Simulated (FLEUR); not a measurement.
**SmAs: which magnetic order is lowest**

Wanted: the moments of SmAs and the energy of each order that was tried.

Calculated with FLEUR MaX-R8.1; PBE with U = 7.5 eV on Sm f; all-electron FLAPW, Dirac cores, scalar-relativistic bands.

Report form: the programs' logs are mostly left out.

**1. The starting structure**

Symmetry: Fm-3m, No. 225, cubic system. Conventional cell: a = 5.921 Å, b = 5.921 Å, c = 5.921 Å, α = 90.00°, β = 90.00°, γ = 90.00°. Sm has 6 As at 2.96 Å nearest. Nearest to As lie 6 Sm at 2.96 Å. Farther neighbours are not listed.

**2. Start 1: ferro +**

The parallel start is the test of whether parallel moments hold. The U counters the self-interaction that shrinks the moments of a localised shell.

The file n_mmp_mat seeds the f occupations with whole cubic orbitals by Hund's first rule, so that the U acts from the first pass. inpgen writes inp.xml from crystal.txt; cutoffs, mixing, functional, smearing and local orbitals are then set in the file. The k list default-1 (kpts.xml, not shown) is a Γ-centred 8×8×8 mesh; where the ranks do not divide the number of points, some are split in two of half the weight.

The input, inp.xml:

```
<?xml version="1.0" encoding="UTF-8" standalone="no"?>
<fleurInput fleurInputVersion="0.39">
   <comment>
      SmAs
   </comment>
   <calculationSetup>
      <cutoffs Kmax="3.6" Gmax="10.8" GmaxXC="10.8" numbands="0"/>
      <scfLoop itmax="130" minDistance="0.0001" maxIterBroyd="25" imix="Anderson" alpha="0.05" precondParam="0.0" spinf="2.0" sdNocoIR="T"/>
      <coreElectrons ctail="T" frcor="F" kcrel="0" coretail_lmax="0"/>
      <xcFunctional name="pbe" relativisticCorrections="F"/>
      <magnetism jspins="2"/>
      <soc l_soc="F" theta="0.0" phi="0.0" spav="F"/>
      <expertModes spex="0" secvar="F"/>
      <geometryOptimization l_f="F" forcealpha="1.0" forcemix="BFGS" epsdisp="0.00001" epsforce="0.00001"/>
      <ldaU l_linMix="F" mixParam="0.05" spinf="1.0"/>
   </calculationSetup>
   <cell>
      <bzIntegration valenceElectrons="31.0" mode="hist" fermiSmearingEnergy="0.00183747">
         <kPointListSelection listName="default-1"/>
         <xi:include xmlns:xi="http://www.w3.org/2001/XInclude" href="kpts.xml"> </xi:include>
      </bzIntegration>
      <xi:include xmlns:xi="http://www.w3.org/2001/XInclude" href="sym.xml"> </xi:include>
      <bulkLattice scale="1.0">
         <bravaisMatrix>
            <row-1>    0.0000000000000000     5.5945341918783003     5.5945341918783003</row-1>
            <row-2>    5.5945341918783003     0.0000000000000000     5.5945341918783003</row-2>
            <row-3>    5.5945341918783003     5.5945341918783003     0.0000000000000000</row-3>
         </bravaisMatrix>
      </bulkLattice>
   </cell>
   <atomSpecies>
      <species name="Samarium (5.001" element="Sm" atomicNumber="62">
         <mtSphere radius="2.73" gridPoints="903" logIncrement="0.015"/>
         <atomicCutoffs lmax="10" lnonsphr="8"/>
         <electronConfig flipSpins="F">
            <coreConfig>(1s1/2) (2s1/2) (2p1/2) (2p3/2) (3s1/2) (3p1/2) (3p3/2) (4s1/2) (3d3/2) (3d5/2) (4p1/2) (4p3/2) (4d3/2) (4d5/2)</coreConfig>
            <valenceConfig>(5s1/2) (5p1/2) (5p3/2) (6s1/2) (4f5/2) (4f7/2)</valenceConfig>
            <stateOccupation state="(4f5/2)" spinUp="2.0719285714286" spinDown="0.4995"/>
            <stateOccupation state="(4f7/2)" spinUp="3.4285714285714" spinDown="0.0"/>
         </electronConfig>
         <energyParameters s="6" p="6" d="5" f="4"/>
         <ldaU l="3" U="7.5" J="0.0" l_amf="F"/>
         <lo type="SCLO" l="0" n="5" eDeriv="0"/>
         <lo type="SCLO" l="1" n="5" eDeriv="0"/>
      </species>
      <species name="Arsenic (As)" element="As" atomicNumber="33">
         <mtSphere radius="2.73" gridPoints="903" logIncrement="0.014"/>
         <atomicCutoffs lmax="10" lnonsphr="8"/>
         <electronConfig flipSpins="F">
            <coreConfig>(1s1/2) (2s1/2) (2p1/2) (2p3/2) (3s1/2) (3p1/2) (3p3/2)</coreConfig>
            <valenceConfig>(4s1/2) (3d3/2) (3d5/2) (4p1/2) (4p3/2)</valenceConfig>
            <stateOccupation state="(4p1/2)" spinUp="0.500000" spinDown="0.500000"/>
            <stateOccupation state="(4p3/2)" spinUp="1.000000" spinDown="1.000000"/>
         </electronConfig>
         <energyParameters s="4" p="4" d="3" f="4"/>
      </species>
   </atomSpecies>
   <atomGroups>
      <atomGroup species="Samarium (5.001">
         <relPos label="                   1">.0000000000 .0000000000 .0000000000</relPos>
         <force calculate="T" relaxXYZ="TTT"/>
      </atomGroup>
      <atomGroup species="Arsenic (As)">
         <relPos label="                   2">1.000/2.000 1.000/2.000 1.000/2.000</relPos>
         <force calculate="T" relaxXYZ="TTT"/>
      </atomGroup>
   </atomGroups>
   <output dos="F" band="F" slice="F">
      <bandDOS minEnergy="-.5*Htr" maxEnergy="0.5*Htr" sigma="0.015" storeEVData="T"/>
      <plotting iplot="0" polar="F">
         <plot TwoD="T" vec1="  1.0  0.0  0.0" vec2="  0.0  1.0  0.0" vec3="  0.0  0.0  1.0" zero="  0.0  0.0  0.0" file="plot"/>
      </plotting>
      <moessbauerParams electricFieldGradient="F" isomerShift="F" coreHyperfine="F" valenceHyperfine="F"/>
   </output>
</fleurInput>
```

The input, crystal.txt:

```
SmAs
&input film=F cartesian=F /
0.00000000000  2.96050000000  2.96050000000
2.96050000000  0.00000000000  2.96050000000
2.96050000000  2.96050000000  0.00000000000
1.8897261246
1.0 1.0 1.0

2
62 0.00000000000  0.00000000000  0.00000000000 : 5.001
33 0.50000000000  0.50000000000  0.50000000000

&kpt div1=8 div2=8 div3=8 gamma=T /
```

On the command line:

```bash
$ OMP_NUM_THREADS=1 inpgen -f crystal.txt > inpgen.log  # inp.xml is then edited as shown
$ OMP_NUM_THREADS=1 mpirun -n 4 fleur_MPI > fleur.log
```

Elapsed: 27 s, on 4 MPI ranks of Intel Xeon Platinum 8375C at 2.90GHz (Ice Lake), shared host; peak memory 0.28 GiB; 1.8 min of CPU time.

This step gave:

```yaml
free_energy: -345471.2262 eV
program_s_band_gap_on_this_mesh_in_a_metal_only_a_level_spacing: 7.62e-4 eV
magnetization: 5.229 μB
final_state: ferromagnetic, with opposed induced moments
largest_moment: 5.372 μB
```

After 30 cycles the largest moment stands at 5.37 μB.

**3. Run 2 (antiferro q=(0,1/2,1/2) +-)**

Another pattern of signs weighs the neighbour shells otherwise.

The cell is doubled to 4 atoms to hold this order. The mesh is halved along the doubled vector, so that both cells sample the same points. The k list default-1 (kpts.xml, not shown) is a Γ-centred 8×4×8 mesh.

inp.xml: that of step 2 with these lines changed.

```diff
@@ -17,3 +17,3 @@
    <cell>
-      <bzIntegration valenceElectrons="31.0" mode="hist" fermiSmearingEnergy="0.00183747">
+      <bzIntegration valenceElectrons="62.0" mode="hist" fermiSmearingEnergy="0.00183747">
          <kPointListSelection listName="default-1"/>
@@ -25,4 +25,4 @@
             <row-1>    0.0000000000000000     5.5945341918783003     5.5945341918783003</row-1>
-            <row-2>    5.5945341918783003     0.0000000000000000     5.5945341918783003</row-2>
-            <row-3>    5.5945341918783003     5.5945341918783003     0.0000000000000000</row-3>
+            <row-2>   11.1890683837566005     0.0000000000000000    11.1890683837566005</row-2>
+            <row-3>   11.1890683837566005     5.5945341918783003     5.5945341918783003</row-3>
          </bravaisMatrix>
@@ -39,2 +39,16 @@
             <stateOccupation state="(4f7/2)" spinUp="3.4285714285714" spinDown="0.0"/>
+         </electronConfig>
+         <energyParameters s="6" p="6" d="5" f="4"/>
+         <ldaU l="3" U="7.5" J="0.0" l_amf="F"/>
+         <lo type="SCLO" l="0" n="5" eDeriv="0"/>
+         <lo type="SCLO" l="1" n="5" eDeriv="0"/>
+      </species>
+      <species name="Samarium (-5.001" element="Sm" atomicNumber="62">
+         <mtSphere radius="2.73" gridPoints="903" logIncrement="0.015"/>
+         <atomicCutoffs lmax="10" lnonsphr="8"/>
+         <electronConfig flipSpins="F">
+            <coreConfig>(1s1/2) (2s1/2) (2p1/2) (2p3/2) (3s1/2) (3p1/2) (3p3/2) (4s1/2) (3d3/2) (3d5/2) (4p1/2) (4p3/2) (4d3/2) (4d5/2)</coreConfig>
+            <valenceConfig>(5s1/2) (5p1/2) (5p3/2) (6s1/2) (4f5/2) (4f7/2)</valenceConfig>
+            <stateOccupation state="(4f5/2)" spinUp="0.4995" spinDown="2.0719285714286"/>
+            <stateOccupation state="(4f7/2)" spinUp="0.0" spinDown="3.4285714285714"/>
          </electronConfig>
@@ -62,4 +76,12 @@
       </atomGroup>
+      <atomGroup species="Samarium (-5.001">
+         <relPos label="                   2">.0000000000 1.000/2.000 .0000000000</relPos>
+         <force calculate="T" relaxXYZ="TTT"/>
+      </atomGroup>
       <atomGroup species="Arsenic (As)">
-         <relPos label="                   2">1.000/2.000 1.000/2.000 1.000/2.000</relPos>
+         <relPos label="                   3">1.000/2.000 .0000000000 1.000/2.000</relPos>
+         <force calculate="T" relaxXYZ="TTT"/>
+      </atomGroup>
+      <atomGroup species="Arsenic (As)">
+         <relPos label="                   4">1.000/2.000 1.000/2.000 1.000/2.000</relPos>
          <force calculate="T" relaxXYZ="TTT"/>
```

The input, crystal.txt:

```
SmAs
&input film=F cartesian=F /
0.00000000000  2.96050000000  2.96050000000
5.92100000000  0.00000000000  5.92100000000
5.92100000000  2.96050000000  2.96050000000
1.8897261246
1.0 1.0 1.0

4
62 0.00000000000  0.00000000000  0.00000000000 : 5.001
62 0.00000000000  0.50000000000  0.00000000000 : -5.001
33 0.50000000000  0.00000000000  0.50000000000
33 0.50000000000  0.50000000000  0.50000000000

&kpt div1=8 div2=4 div3=8 gamma=T /
```

Elapsed: 5.5 min, on 4 MPI ranks; peak memory 0.61 GiB; 22 min of CPU time.

Spin moment in the muffin-tin sphere by atom:

```csv
atom,spin moment in the muffin-tin sphere (μB)
Sm1,5.08
Sm2,-5.08
As3,0.03
As4,-0.03
```

This step gave:

* free energy: -690946.7423 eV
* program's band gap on this mesh (in a metal only a level spacing): 0.01210 eV
* magnetization: 0 μB
* final state: antiferromagnetic

It lies 2145 meV a seeded atom under the first start (under a U so large a difference can come mostly from another filling of the orbitals), and its largest moment is 5.08 μB against 5.37 μB.

**4. Start 3: antiferro q=(0,0,1/2) +-**

The cell is doubled to 4 atoms to hold this order. The mesh is halved along the doubled vector, so that both cells sample the same points. The k list default-1 (kpts.xml, not shown) is a Γ-centred 8×8×4 mesh.

inp.xml: that of step 3 with these lines changed.

```diff
@@ -25,4 +25,4 @@
             <row-1>    0.0000000000000000     5.5945341918783003     5.5945341918783003</row-1>
-            <row-2>   11.1890683837566005     0.0000000000000000    11.1890683837566005</row-2>
-            <row-3>   11.1890683837566005     5.5945341918783003     5.5945341918783003</row-3>
+            <row-2>    5.5945341918783003     0.0000000000000000     5.5945341918783003</row-2>
+            <row-3>   11.1890683837566005    11.1890683837566005     0.0000000000000000</row-3>
          </bravaisMatrix>
@@ -77,3 +77,3 @@
       <atomGroup species="Samarium (-5.001">
-         <relPos label="                   2">.0000000000 1.000/2.000 .0000000000</relPos>
+         <relPos label="                   2">.0000000000 .0000000000 1.000/2.000</relPos>
          <force calculate="T" relaxXYZ="TTT"/>
@@ -81,7 +81,4 @@
       <atomGroup species="Arsenic (As)">
-         <relPos label="                   3">1.000/2.000 .0000000000 1.000/2.000</relPos>
-         <force calculate="T" relaxXYZ="TTT"/>
-      </atomGroup>
-      <atomGroup species="Arsenic (As)">
-         <relPos label="                   4">1.000/2.000 1.000/2.000 1.000/2.000</relPos>
+         <relPos label="                   3">1.000/2.000 1.000/2.000 1.000/4.000</relPos>
+         <relPos label="                   4">1.000/2.000 1.000/2.000 -1.000/4.000</relPos>
          <force calculate="T" relaxXYZ="TTT"/>
```

The input, crystal.txt:

```
SmAs
&input film=F cartesian=F /
0.00000000000  2.96050000000  2.96050000000
2.96050000000  0.00000000000  2.96050000000
5.92100000000  5.92100000000  0.00000000000
1.8897261246
1.0 1.0 1.0

4
62 0.00000000000  0.00000000000  0.00000000000 : 5.001
62 0.00000000000  0.00000000000  0.50000000000 : -5.001
33 0.50000000000  0.50000000000  0.25000000000
33 0.50000000000  0.50000000000  0.75000000000

&kpt div1=8 div2=8 div3=4 gamma=T /
```

Elapsed: 9.1 min, on 4 MPI ranks; peak memory 0.64 GiB.

The run was cut off at its time limit.

After 87 cycles the density distance stands at 3.6e-4 me/bohr³, above the threshold of 0.0001.

**5. Order 4, typed as no spin polarisation**

A spinless run shows what the cell costs with no moments; under a U that can hold a penalty on part-filled orbitals beside the lost exchange.

The k list default-1 (kpts.xml, not shown) is a Γ-centred 8×8×8 mesh.

The input, inp.xml:

```
<?xml version="1.0" encoding="UTF-8" standalone="no"?>
<fleurInput fleurInputVersion="0.39">
   <comment>
      SmAs
   </comment>
   <calculationSetup>
      <cutoffs Kmax="3.6" Gmax="10.8" GmaxXC="10.8" numbands="0"/>
      <scfLoop itmax="130" minDistance="0.0001" maxIterBroyd="25" imix="Anderson" alpha="0.05" precondParam="0.0" spinf="2.0" sdNocoIR="T"/>
      <coreElectrons ctail="T" frcor="F" kcrel="0" coretail_lmax="0"/>
      <xcFunctional name="pbe" relativisticCorrections="F"/>
      <magnetism jspins="1"/>
      <soc l_soc="F" theta="0.0" phi="0.0" spav="F"/>
      <expertModes spex="0" secvar="F"/>
      <geometryOptimization l_f="F" forcealpha="1.0" forcemix="BFGS" epsdisp="0.00001" epsforce="0.00001"/>
      <ldaU l_linMix="F" mixParam="0.05" spinf="1.0"/>
   </calculationSetup>
   <cell>
      <bzIntegration valenceElectrons="31.0" mode="hist" fermiSmearingEnergy="0.00183747">
         <kPointListSelection listName="default-1"/>
         <xi:include xmlns:xi="http://www.w3.org/2001/XInclude" href="kpts.xml"> </xi:include>
      </bzIntegration>
      <xi:include xmlns:xi="http://www.w3.org/2001/XInclude" href="sym.xml"> </xi:include>
      <bulkLattice scale="1.0">
         <bravaisMatrix>
            <row-1>    0.0000000000000000     5.5945341918783003     5.5945341918783003</row-1>
            <row-2>    5.5945341918783003     0.0000000000000000     5.5945341918783003</row-2>
            <row-3>    5.5945341918783003     5.5945341918783003     0.0000000000000000</row-3>
         </bravaisMatrix>
      </bulkLattice>
   </cell>
   <atomSpecies>
      <species name="Samarium (Sm)" element="Sm" atomicNumber="62">
         <mtSphere radius="2.73" gridPoints="903" logIncrement="0.015"/>
         <atomicCutoffs lmax="10" lnonsphr="8"/>
         <electronConfig flipSpins="F">
            <coreConfig>(1s1/2) (2s1/2) (2p1/2) (2p3/2) (3s1/2) (3p1/2) (3p3/2) (4s1/2) (3d3/2) (3d5/2) (4p1/2) (4p3/2) (4d3/2) (4d5/2)</coreConfig>
            <valenceConfig>(5s1/2) (5p1/2) (5p3/2) (6s1/2) (4f5/2) (4f7/2)</valenceConfig>
            <stateOccupation state="(4f5/2)" spinUp="1.285714" spinDown="1.285714"/>
            <stateOccupation state="(4f7/2)" spinUp="1.714286" spinDown="1.714286"/>
         </electronConfig>
         <energyParameters s="6" p="6" d="5" f="4"/>
         <ldaU l="3" U="7.5" J="0.0" l_amf="F"/>
         <lo type="SCLO" l="0" n="5" eDeriv="0"/>
         <lo type="SCLO" l="1" n="5" eDeriv="0"/>
      </species>
      <species name="Arsenic (As)" element="As" atomicNumber="33">
         <mtSphere radius="2.73" gridPoints="903" logIncrement="0.014"/>
         <atomicCutoffs lmax="10" lnonsphr="8"/>
         <electronConfig flipSpins="F">
            <coreConfig>(1s1/2) (2s1/2) (2p1/2) (2p3/2) (3s1/2) (3p1/2) (3p3/2)</coreConfig>
            <valenceConfig>(4s1/2) (3d3/2) (3d5/2) (4p1/2) (4p3/2)</valenceConfig>
            <stateOccupation state="(4p1/2)" spinUp="0.500000" spinDown="0.500000"/>
            <stateOccupation state="(4p3/2)" spinUp="1.000000" spinDown="1.000000"/>
         </electronConfig>
         <energyParameters s="4" p="4" d="3" f="4"/>
      </species>
   </atomSpecies>
   <atomGroups>
      <atomGroup species="Samarium (Sm)">
         <relPos label="                   1">.0000000000 .0000000000 .0000000000</relPos>
         <force calculate="T" relaxXYZ="TTT"/>
      </atomGroup>
      <atomGroup species="Arsenic (As)">
         <relPos label="                   2">1.000/2.000 1.000/2.000 1.000/2.000</relPos>
         <force calculate="T" relaxXYZ="TTT"/>
      </atomGroup>
   </atomGroups>
   <output dos="F" band="F" slice="F">
      <bandDOS minEnergy="-.5*Htr" maxEnergy="0.5*Htr" sigma="0.015" storeEVData="T"/>
      <plotting iplot="0" polar="F">
         <plot TwoD="T" vec1="  1.0  0.0  0.0" vec2="  0.0  1.0  0.0" vec3="  0.0  0.0  1.0" zero="  0.0  0.0  0.0" file="plot"/>
      </plotting>
      <moessbauerParams electricFieldGradient="F" isomerShift="F" coreHyperfine="F" valenceHyperfine="F"/>
   </output>
</fleurInput>
```

The input, crystal.txt:

```
SmAs
&input film=F cartesian=F /
0.00000000000  2.96050000000  2.96050000000
2.96050000000  0.00000000000  2.96050000000
2.96050000000  2.96050000000  0.00000000000
1.8897261246
1.0 1.0 1.0

2
62 0.00000000000  0.00000000000  0.00000000000
33 0.50000000000  0.50000000000  0.50000000000

&kpt div1=8 div2=8 div3=8 gamma=T /
```

It took 27 s on 4 MPI ranks; peak memory 0.25 GiB.

Numbers from this step:

| Property | Result |
| --- | --- |
| free energy | -345467.1574 eV |
| program's band gap on this mesh (in a metal only a level spacing) | 0 eV |
| final state | non-magnetic (no spin polarisation) |

It lies 4069 meV a seeded atom over the first start (under a U so large a difference can come mostly from another filling of the orbitals).

**6. A faulty input**

A slip in the input shows what the program catches and what it lets pass.

inp.xml: that of step 2 with these lines changed.

```diff
@@ -6,4 +6,4 @@
    <calculationSetup>
-      <cutoffs Kmax="3.6" Gmax="10.8" GmaxXC="10.8" numbands="0"/>
-      <scfLoop itmax="130" minDistance="0.0001" maxIterBroyd="25" imix="Anderson" alpha="0.05" precondParam="0.0" spinf="2.0" sdNocoIR="T"/>
+      <cutoffs Kmax="3.6" Gmax="5.0" GmaxXC="5.0" numbands="0"/>
+      <scfLoop itmax="60" minDistance="0.0001" maxIterBroyd="25" imix="Anderson" alpha="0.05" precondParam="0.0" spinf="2.0" sdNocoIR="T"/>
       <coreElectrons ctail="T" frcor="F" kcrel="0" coretail_lmax="0"/>
```

crystal.txt is that of step 2.

It took 3.5 s on 4 MPI ranks; peak memory 0.21 GiB.

The input passed the program's checks, and the first cycle failed.

The program's message: “Diagonalization via LAPACK failed(zhegvx/dsygvx)”

The fault in the input: a density cutoff under twice Kmax.

The density holds products of basis functions, so Gmax must be at least twice Kmax; three times is usual.

**7. The states side by side**

Free energies are divided by the number of seeded atoms, so that cells of unlike size compare. Wavevectors q in the names are fractions of the primitive cell's reciprocal vectors.

Orders:

```csv
start,final state,typed order kept,energy over the lowest (meV a seeded atom),largest sphere moment (μB),net moment (μB a primitive cell),mesh matched,CPU time (s)
ferro +,"ferromagnetic, with opposed induced moments",yes,2145,5.372,5.229,yes,106.4
"antiferro q=(0,1/2,1/2) +-",antiferromagnetic,yes,0,5.083,0,yes,1331
no spin polarisation,non-magnetic,-,6214,0,0,yes,106.5
```

Eigenvalues of the occupation matrices of the first corrected atom:

```csv
start,majority spin,minority spin
ferro +,0.99 0.99 0.99 0.99 0.47 0.47 0.47,0.01 0.01 0.01 0.00 0.00 0.00 0.00
"antiferro q=(0,1/2,1/2) +-",1.00 0.99 0.99 0.99 0.99 0.03 0.03,0.01 0.01 0.01 0.00 0.00 0.00 0.00
```

**8. Results**

```
moments, largest by run : 5.37, 5.08, 0 μB
spread of the energies  : 6214 meV a seeded atom
```

What this shows: No order can be named lowest. Under a U these runs seem to end in unlike orbital states: the occupations of the corrected shell differ between them, or their energies lie too far apart for exchange. The differences are then no exchange energies. Open f shells have many stationary orbital fillings, so the state need not be the lowest, and spin-only moments miss the orbital part.

[Logs and program files are shortened in this print: banners, set-up blocks, solver, clock and traceback lines can be left out without a mark of their own.]

[Logs are printed without paths, hosts, clocks, repeated set-up lines and the standing remarks that a program may print on its own settings, such as how far it seeks lower states.]

[Hosts, paths, dates, database ids (printed as entryN), source tags and the programs' standing remarks are cut or masked in the printed files.]

[Where a cell is said to come from a database of computed structures, the database is the Materials Project.]
